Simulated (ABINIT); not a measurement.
# Beyond one shot: CaF2 (Fluorite), part 2 of 3

Wanted: G0W0 and self-consistent gaps of CaF2 (Fluorite), with the cost of the cycles.

ABINIT 10.8.3; LDA and many-body steps on it, plane waves. Known limits of the many-body steps: not at the basis limit; coarse k mesh.

So far. Step 4 (G0W0): The gap on the mesh goes from 6.95 eV to 11.03 eV, a correction of +4.08 eV. Step 5 (Self-consistent COHSEX, cycle 1): Against G0W0 in ABINIT (4×4×4 mesh, 28 bands, screening to 87.1 eV, Godby-Needs plasmon pole), the gap moves by +0.916 eV.

## 6. Screening, 4×4×4 mesh, 28 bands, screening to 87.1 eV

This step: RPA screening on LDA, plane waves, norm-conserving pseudopotentials.

File run.abi:

```
acell 3*1.0 Angstrom
rprim 
  0.000000000000 2.731000000000 2.731000000000
  2.731000000000 0.000000000000 2.731000000000
  2.731000000000 2.731000000000 -0.000000000000
ntypat 2
znucl 20 9
natom 3
typat 1 2 2
xred 
  0.000000000000 0.000000000000 0.000000000000
  0.250000000000 0.250000000000 0.250000000000
  0.750000000000 0.750000000000 0.750000000000
pp_dirpath "pseudos"
pseudos "Ca.upf, F.upf"
ecut 36
ngkpt 4 4 4
nshiftk 1
shiftk 0 0 0
kptopt 1
chksymbreak 0
istwfk *1
occopt 1
irdwfk 1
optdriver 3
nband 28
ecuteps 3.2
inclvkb 2
awtr 1
symchi 1
gwcalctyp 27
nfreqre 1
nfreqim 0
mbpt_sciss 5.752 eV
nqptdm 1
qptdm 
  0 0 0
indata_prefix "in"
outdata_prefix "out"
tmpdata_prefix "tmp"
```

Run with:

```console
$ OMP_NUM_THREADS=1 mpirun -n 4 abinit run.abi > log
```

The log of the run:

```text
.Version 10.8.3 of ABINIT. v10.8.2 released Aug 2026.

 Symmetries : space group Fm -3 m (#225); Bravais cF (face-center cubic)
[... echo of the input left out ...]
== DATASET  1 ==================================================================
-   mpi_nproc: 4, omp_nthreads: 1 (-1 if OMP is not activated)

--- !DatasetInfo
iteration_state: {dtset: 1, }
dimensions: {natom: 3, nkpt: 8, mband: 28, nsppol: 1, nspinor: 1, nspden: 1, mpw: 2874, }
cutoff_energies: {ecut:  36.0, pawecutdg:  -1.0, }
electrons: {nelect:   2.40000000E+01, charge:   0.00000000E+00, occopt:   1.00000000E+00, tsmear:   1.00000000E-02, }

 SCREENING: Calculation of the susceptibility and dielectric matrices

 Based on a program developped by R.W. Godby, V. Olevano, G. Onida, and L. Reining.
 Incorporated in ABINIT by V. Olevano, G.-M. Rignanese, and M. Torrent.
.Using double precision arithmetic ; gwpc =  8

[... cell and pseudopotentials left out ...]
--------------------------------------------------------------------------------

 ==== K-mesh for the wavefunctions ====
 Number of points in the irreducible wedge :     8
[... list of points left out ...]
 Together with 48 symmetry operations and time-reversal symmetry
 yields    64 points in the full Brillouin Zone.

 ==== Q-mesh for the screening function ====
 Number of points in the irreducible wedge :     8
[... list of points left out ...]
 Together with 48 symmetry operations and time-reversal symmetry
 yields    64 points in the full Brillouin Zone.

 setmesh: FFT mesh size selected  =    25x   25x   25
          total number of points  =        15625

 vcoul_init : cutoff-mode = AUXILIARY_FUNCTION
 q-points for optical limit:   1
     1)      0.000010    0.000020    0.000030

 Dielectric matrix will be calculated only for some
 selected q points provided by the user through the input variables
 nqptdm and qptdm

- screening: taking advantage of time-reversal symmetry
- Maximum band index for partially occupied states nbvw = 12
- Remaining bands to be divided among processors   nbcw = 16
- Number of bands treated by each node ~4

 rdqps: reading QP wavefunctions of the previous step
        looking for file in_QPS
 file not found, 1st iteration initialized with KS eigenelements

 screening : performing a first self-consistency
 update of the energies in W by a scissor operator
 applying a scissor operator of [eV] :   5.752

 Number of electrons calculated from density =   24.0000; Expected =   24.0000
 average of density, n =  0.087301
 r_s =    1.3984
 omega_plasma =   28.5013 [eV]

 calculating chi0 at frequencies [eV] :
  1    0.000000E+00    0.000000E+00

--------------------------------------------------------------------------------
  q-point number  1        q = ( 0.000000, 0.000000, 0.000000) [r.l.u.]
--------------------------------------------------------------------------------
[... chi0 elements left out ...]
 For q-point:  0.000010 0.000020 0.000030
  dielectric constant =   1.8574
  dielectric constant without local fields =   1.9444

  Average fulfillment of the sum rule on Im[epsilon] for q-point    1 :     27.26  [%]
[... wings left out ...]
== END DATASET(S) ==============================================================
================================================================================

 -outvars: echo values of variables after computation  --------
           etotal      0.0000000000E+00
            nband          28
             nkpt           8
          spgroup         225
 [... the other variables as echoed above ...]

 Calculation completed.
```

The job ended after 4.2 s (4 MPI ranks of Arm Neoverse N1, shared host; peak memory 0.39 GiB; 16 s of CPU time).

Numbers from this step:

```
ε∞ with local fields, on this mesh, along the program's q direction : 1.857
the same without local fields                                       : 1.944
plasma frequency                                                    : 28.50 eV
plane waves in the screening matrix                                 : 65
```

This screening uses the functional's bands under a rigid shift, the mean opening of the cycle before.

## 7. Screening, 4×4×4 mesh, 28 bands, screening to 87.1 eV

This step: RPA screening on LDA from quasiparticle energies and orbitals, plane waves, norm-conserving pseudopotentials.

run.abi, as its differences from that of step 6:

```diff
@@ -33,6 +33,12 @@
 nfreqim 0
-mbpt_sciss 5.752 eV
-nqptdm 1
+irdqps 1
+nqptdm 7
 qptdm 
-  0 0 0
+  0.2500000000 0.0000000000 0.0000000000
+  0.5000000000 0.0000000000 0.0000000000
+  0.2500000000 0.2500000000 0.0000000000
+  0.5000000000 0.2500000000 0.0000000000
+  -0.2500000000 0.2500000000 0.0000000000
+  0.5000000000 0.5000000000 0.0000000000
+  -0.2500000000 0.5000000000 0.2500000000
 indata_prefix "in"
```

File mrgscr.stdin:

```
2
merged
q0_SCR
out_SCR
1
```

Run with:

```console
$ OMP_NUM_THREADS=1 mpirun -n 4 abinit run.abi > log; mrgscr < mrgscr.stdin
```

The log of the run:

```text
.Version 10.8.3 of ABINIT. v10.8.2 released Aug 2026.

 Symmetries : space group Fm -3 m (#225); Bravais cF (face-center cubic)
[... echo of the input left out ...]
== DATASET  1 ==================================================================
-   mpi_nproc: 4, omp_nthreads: 1 (-1 if OMP is not activated)

--- !DatasetInfo
iteration_state: {dtset: 1, }
dimensions: {natom: 3, nkpt: 8, mband: 28, nsppol: 1, nspinor: 1, nspden: 1, mpw: 2874, }
cutoff_energies: {ecut:  36.0, pawecutdg:  -1.0, }
[...]
q-point number  1        q = ( 0.250000, 0.000000, 0.000000) [r.l.u.]
--------------------------------------------------------------------------------
[... chi0 elements left out ...]
  Average fulfillment of the sum rule on Im[epsilon] for q-point    2 :     47.19  [%]

--------------------------------------------------------------------------------
  q-point number  2        q = ( 0.500000, 0.000000, 0.000000) [r.l.u.]
--------------------------------------------------------------------------------
[... chi0 elements left out ...]
  Average fulfillment of the sum rule on Im[epsilon] for q-point    3 :     37.59  [%]

 [... 5 further q-points ...]
```

Elapsed: 6.9 s, on 4 MPI ranks; peak memory 0.42 GiB; 27 s of CPU time.

Numbers from this step:

* plasma frequency: 28.50 eV
* plane waves in the screening matrix: 65

This screening reads the quasiparticle levels of the cycle before.

## 8. Self-consistent COHSEX, cycle 2

The corrected levels of the last cycle go back in.

This step: self-consistent COHSEX on LDA, plane waves, norm-conserving pseudopotentials.

run.abi, as its differences from that of step 7:

```diff
@@ -24,14 +24,10 @@
 irdwfk 1
-optdriver 3
+optdriver 4
 nband 28
-ecuteps 3.2
-inclvkb 2
-awtr 1
-symchi 1
 gwcalctyp 27
-nfreqre 1
-nfreqim 0
-irdqps 1
-nqptdm 7
-qptdm 
+ecutsigx 36
+symsigma 0
+nkptgw 8
+kptgw 
+  0.0000000000 0.0000000000 0.0000000000
   0.2500000000 0.0000000000 0.0000000000
@@ -43,2 +39,14 @@
   -0.2500000000 0.5000000000 0.2500000000
+bdgw 
+  7 18
+  7 18
+  7 18
+  7 18
+  7 18
+  7 18
+  7 18
+  7 18
+ecuteps 3.2
+irdscr 1
+irdqps 1
 indata_prefix "in"
```

Run with:

```console
$ OMP_NUM_THREADS=1 mpirun -n 4 abinit run.abi > log
```

The log of the run:

```text
.Version 10.8.3 of ABINIT. v10.8.2 released Aug 2026.

 Symmetries : space group Fm -3 m (#225); Bravais cF (face-center cubic)
[... echo of the input left out ...]
== DATASET  1 ==================================================================
-   mpi_nproc: 4, omp_nthreads: 1 (-1 if OMP is not activated)

--- !DatasetInfo
iteration_state: {dtset: 1, }
dimensions: {natom: 3, nkpt: 8, mband: 28, nsppol: 1, nspinor: 1, nspden: 1, mpw: 2874, }
cutoff_energies: {ecut:  36.0, pawecutdg:  -1.0, }
[...]
.  kptgw no:  3; Maximum DeltaE = (  -0.269  -0.000) for band index:  7
[...]
.  kptgw no:  7; Maximum DeltaE = (  -0.246   0.000) for band index: 12
.  kptgw no:  8; Maximum DeltaE = (  -0.306  -0.000) for band index:  7

== END DATASET(S) ==============================================================
================================================================================

 -outvars: echo values of variables after computation  --------
           etotal      0.0000000000E+00
            nband          28
             nkpt           8
          spgroup         225
 [... the other variables as echoed above ...]

 Calculation completed.
```

The job ended after 58 s (4 MPI ranks; peak memory 0.89 GiB).

This step gave:

```yaml
quasiparticle_gap_on_the_mesh: 12.84 eV
gap_of_the_density_functional_on_the_mesh: 6.948 eV
k_of_the_valence_top: 0.5, 0.5, 0
k_of_the_conduction_bottom: 0, 0, 0
least_direct_quasiparticle_gap_on_the_computed_points: 13.16 eV
```

Against the cycle before, the gap moves by +0.901 eV.

## 9. Screening, 4×4×4 mesh, 28 bands, screening to 87.1 eV

This step: RPA screening on LDA, plane waves, norm-conserving pseudopotentials.

File run.abi:

```
acell 3*1.0 Angstrom
rprim 
  0.000000000000 2.731000000000 2.731000000000
  2.731000000000 0.000000000000 2.731000000000
  2.731000000000 2.731000000000 -0.000000000000
ntypat 2
znucl 20 9
natom 3
typat 1 2 2
xred 
  0.000000000000 0.000000000000 0.000000000000
  0.250000000000 0.250000000000 0.250000000000
  0.750000000000 0.750000000000 0.750000000000
pp_dirpath "pseudos"
pseudos "Ca.upf, F.upf"
ecut 36
ngkpt 4 4 4
nshiftk 1
shiftk 0 0 0
kptopt 1
chksymbreak 0
istwfk *1
occopt 1
irdwfk 1
optdriver 3
nband 28
ecuteps 3.2
inclvkb 2
awtr 1
symchi 1
gwcalctyp 27
nfreqre 1
nfreqim 0
mbpt_sciss 6.647 eV
nqptdm 1
qptdm 
  0 0 0
indata_prefix "in"
outdata_prefix "out"
tmpdata_prefix "tmp"
```

The log of the run:

```text
.Version 10.8.3 of ABINIT. v10.8.2 released Aug 2026.

 Symmetries : space group Fm -3 m (#225); Bravais cF (face-center cubic)
[... echo of the input left out ...]
== DATASET  1 ==================================================================
-   mpi_nproc: 4, omp_nthreads: 1 (-1 if OMP is not activated)

--- !DatasetInfo
iteration_state: {dtset: 1, }
dimensions: {natom: 3, nkpt: 8, mband: 28, nsppol: 1, nspinor: 1, nspden: 1, mpw: 2874, }
cutoff_energies: {ecut:  36.0, pawecutdg:  -1.0, }
[...]
[... chi0 elements left out ...]
 For q-point:  0.000010 0.000020 0.000030
  dielectric constant =   1.8222
  dielectric constant without local fields =   1.9048

  Average fulfillment of the sum rule on Im[epsilon] for q-point    1 :     28.03  [%]
[... wings left out ...]
== END DATASET(S) ==============================================================
================================================================================

 -outvars: echo values of variables after computation  --------
           etotal      0.0000000000E+00
            nband          28
             nkpt           8
          spgroup         225
 [... the other variables as echoed above ...]

 Calculation completed.
```

It took 4.2 s on 4 MPI ranks; peak memory 0.39 GiB.

This step gave:

* ε∞ with local fields, on this mesh, along the program's q direction: 1.822
* the same without local fields: 1.905
* plasma frequency: 28.50 eV
* plane waves in the screening matrix: 65

This screening uses the functional's bands under a rigid shift, the mean opening of the cycle before.

## 10. Screening, 4×4×4 mesh, 28 bands, screening to 87.1 eV

This step: RPA screening on LDA from quasiparticle energies and orbitals, plane waves, norm-conserving pseudopotentials.

run.abi, as its differences from that of step 9:

```diff
@@ -33,6 +33,12 @@
 nfreqim 0
-mbpt_sciss 6.647 eV
-nqptdm 1
+irdqps 1
+nqptdm 7
 qptdm 
-  0 0 0
+  0.2500000000 0.0000000000 0.0000000000
+  0.5000000000 0.0000000000 0.0000000000
+  0.2500000000 0.2500000000 0.0000000000
+  0.5000000000 0.2500000000 0.0000000000
+  -0.2500000000 0.2500000000 0.0000000000
+  0.5000000000 0.5000000000 0.0000000000
+  -0.2500000000 0.5000000000 0.2500000000
 indata_prefix "in"
```

mrgscr.stdin is that of step 7.

Run with:

```console
$ OMP_NUM_THREADS=1 mpirun -n 4 abinit run.abi > log; mrgscr < mrgscr.stdin
```

The log of the run:

```text
.Version 10.8.3 of ABINIT. v10.8.2 released Aug 2026.

 Symmetries : space group Fm -3 m (#225); Bravais cF (face-center cubic)
[... echo of the input left out ...]
== DATASET  1 ==================================================================
-   mpi_nproc: 4, omp_nthreads: 1 (-1 if OMP is not activated)

--- !DatasetInfo
iteration_state: {dtset: 1, }
dimensions: {natom: 3, nkpt: 8, mband: 28, nsppol: 1, nspinor: 1, nspden: 1, mpw: 2874, }
cutoff_energies: {ecut:  36.0, pawecutdg:  -1.0, }
[...]
q-point number  1        q = ( 0.250000, 0.000000, 0.000000) [r.l.u.]
--------------------------------------------------------------------------------
[... chi0 elements left out ...]
  Average fulfillment of the sum rule on Im[epsilon] for q-point    2 :     47.85  [%]

--------------------------------------------------------------------------------
  q-point number  2        q = ( 0.500000, 0.000000, 0.000000) [r.l.u.]
--------------------------------------------------------------------------------
[... chi0 elements left out ...]
  Average fulfillment of the sum rule on Im[epsilon] for q-point    3 :     38.05  [%]

 [... 5 further q-points ...]
```

Wall time 7 s (4 MPI ranks); peak memory 0.42 GiB; 28 s of CPU time.

Numbers from this step:

| Property | Result |
| --- | --- |
| plasma frequency | 28.50 eV |
| plane waves in the screening matrix | 65 |

This screening reads the quasiparticle levels of the cycle before.

## 11. Self-consistent COHSEX, cycle 3

This step: self-consistent COHSEX on LDA, plane waves, norm-conserving pseudopotentials.

run.abi, as its differences from that of step 10:

```diff
@@ -24,14 +24,10 @@
 irdwfk 1
-optdriver 3
+optdriver 4
 nband 28
-ecuteps 3.2
-inclvkb 2
-awtr 1
-symchi 1
 gwcalctyp 27
-nfreqre 1
-nfreqim 0
-irdqps 1
-nqptdm 7
-qptdm 
+ecutsigx 36
+symsigma 0
+nkptgw 8
+kptgw 
+  0.0000000000 0.0000000000 0.0000000000
   0.2500000000 0.0000000000 0.0000000000
@@ -43,2 +39,14 @@
   -0.2500000000 0.5000000000 0.2500000000
+bdgw 
+  7 18
+  7 18
+  7 18
+  7 18
+  7 18
+  7 18
+  7 18
+  7 18
+ecuteps 3.2
+irdscr 1
+irdqps 1
 indata_prefix "in"
```

Run with:

```console
$ OMP_NUM_THREADS=1 mpirun -n 4 abinit run.abi > log
```

The log of the run:

```text
.Version 10.8.3 of ABINIT. v10.8.2 released Aug 2026.

 Symmetries : space group Fm -3 m (#225); Bravais cF (face-center cubic)
[... echo of the input left out ...]
== DATASET  1 ==================================================================
-   mpi_nproc: 4, omp_nthreads: 1 (-1 if OMP is not activated)

--- !DatasetInfo
iteration_state: {dtset: 1, }
dimensions: {natom: 3, nkpt: 8, mband: 28, nsppol: 1, nspinor: 1, nspden: 1, mpw: 2874, }
cutoff_energies: {ecut:  36.0, pawecutdg:  -1.0, }
[...]
.  kptgw no:  3; Maximum DeltaE = (  -0.002   0.000) for band index:  7
[...]
.  kptgw no:  7; Maximum DeltaE = (   0.004  -0.000) for band index: 12
.  kptgw no:  8; Maximum DeltaE = (  -0.010  -0.000) for band index:  7

== END DATASET(S) ==============================================================
================================================================================

 -outvars: echo values of variables after computation  --------
           etotal      0.0000000000E+00
            nband          28
             nkpt           8
          spgroup         225
 [... the other variables as echoed above ...]

 Calculation completed.
```

Elapsed: 58 s, on 4 MPI ranks; peak memory 0.89 GiB; 3.9 min of CPU time.

Numbers from this step:

| Quantity | Value |
| --- | --- |
| quasiparticle gap on the mesh | 12.92 eV |
| gap of the density functional on the mesh | 6.948 eV |
| k of the valence top | 0.5, 0.5, 0 |
| k of the conduction bottom | 0, 0, 0 |
| least direct quasiparticle gap on the computed points | 13.24 eV |

Against the cycle before, the gap moves by +0.077 eV.

## 12. Screening, 4×4×4 mesh, 28 bands, screening to 87.1 eV

This step: RPA screening on LDA, plane waves, norm-conserving pseudopotentials.

File run.abi:

```
acell 3*1.0 Angstrom
rprim 
  0.000000000000 2.731000000000 2.731000000000
  2.731000000000 0.000000000000 2.731000000000
  2.731000000000 2.731000000000 -0.000000000000
ntypat 2
znucl 20 9
natom 3
typat 1 2 2
xred 
  0.000000000000 0.000000000000 0.000000000000
  0.250000000000 0.250000000000 0.250000000000
  0.750000000000 0.750000000000 0.750000000000
pp_dirpath "pseudos"
pseudos "Ca.upf, F.upf"
ecut 36
ngkpt 4 4 4
nshiftk 1
shiftk 0 0 0
kptopt 1
chksymbreak 0
istwfk *1
occopt 1
irdwfk 1
optdriver 3
nband 28
ecuteps 3.2
inclvkb 2
awtr 1
symchi 1
gwcalctyp 27
nfreqre 1
nfreqim 0
mbpt_sciss 6.720 eV
nqptdm 1
qptdm 
  0 0 0
indata_prefix "in"
outdata_prefix "out"
tmpdata_prefix "tmp"
```

The log of the run:

```text
.Version 10.8.3 of ABINIT. v10.8.2 released Aug 2026.

 Symmetries : space group Fm -3 m (#225); Bravais cF (face-center cubic)
[... echo of the input left out ...]
== DATASET  1 ==================================================================
-   mpi_nproc: 4, omp_nthreads: 1 (-1 if OMP is not activated)

--- !DatasetInfo
iteration_state: {dtset: 1, }
dimensions: {natom: 3, nkpt: 8, mband: 28, nsppol: 1, nspinor: 1, nspden: 1, mpw: 2874, }
cutoff_energies: {ecut:  36.0, pawecutdg:  -1.0, }
[...]
[... chi0 elements left out ...]
 For q-point:  0.000010 0.000020 0.000030
  dielectric constant =   1.8195
  dielectric constant without local fields =   1.9017

  Average fulfillment of the sum rule on Im[epsilon] for q-point    1 :     28.09  [%]
[... wings left out ...]
== END DATASET(S) ==============================================================
================================================================================

 -outvars: echo values of variables after computation  --------
           etotal      0.0000000000E+00
            nband          28
             nkpt           8
          spgroup         225
 [... the other variables as echoed above ...]

 Calculation completed.
```

Elapsed: 4.2 s, on 4 MPI ranks; peak memory 0.39 GiB.

Numbers from this step:

```
ε∞ with local fields, on this mesh, along the program's q direction : 1.819
the same without local fields                                       : 1.902
plasma frequency                                                    : 28.50 eV
plane waves in the screening matrix                                 : 65
```

This screening uses the functional's bands under a rigid shift, the mean opening of the cycle before.

[end of part 2 of 3]

[Paths, hosts, dates, memory and timing lines, banners, echoed tables and standing remarks are left out of the program output.]

[Logs are printed without paths, hosts, clocks, repeated set-up lines and the standing remarks that a program may print on its own settings, such as how far it seeks lower states.]

[Runs of the session that timed out or met a known fault of the program may be left out.]

[Hosts, paths, dates, database ids (printed as entryN), source tags and the programs' standing remarks are cut or masked in the printed files.]

[G0W0 gaps are taken among the corrected bands and points alone; a level outside them can change the order at an edge.]

[Where the unnamed code stands beside ABINIT at settings called matched, ABINIT's density can come from a denser mesh and the files from another edition; pairs whose starting gaps differed by over 0.03 eV were left out, so agreement reads better than it is.]
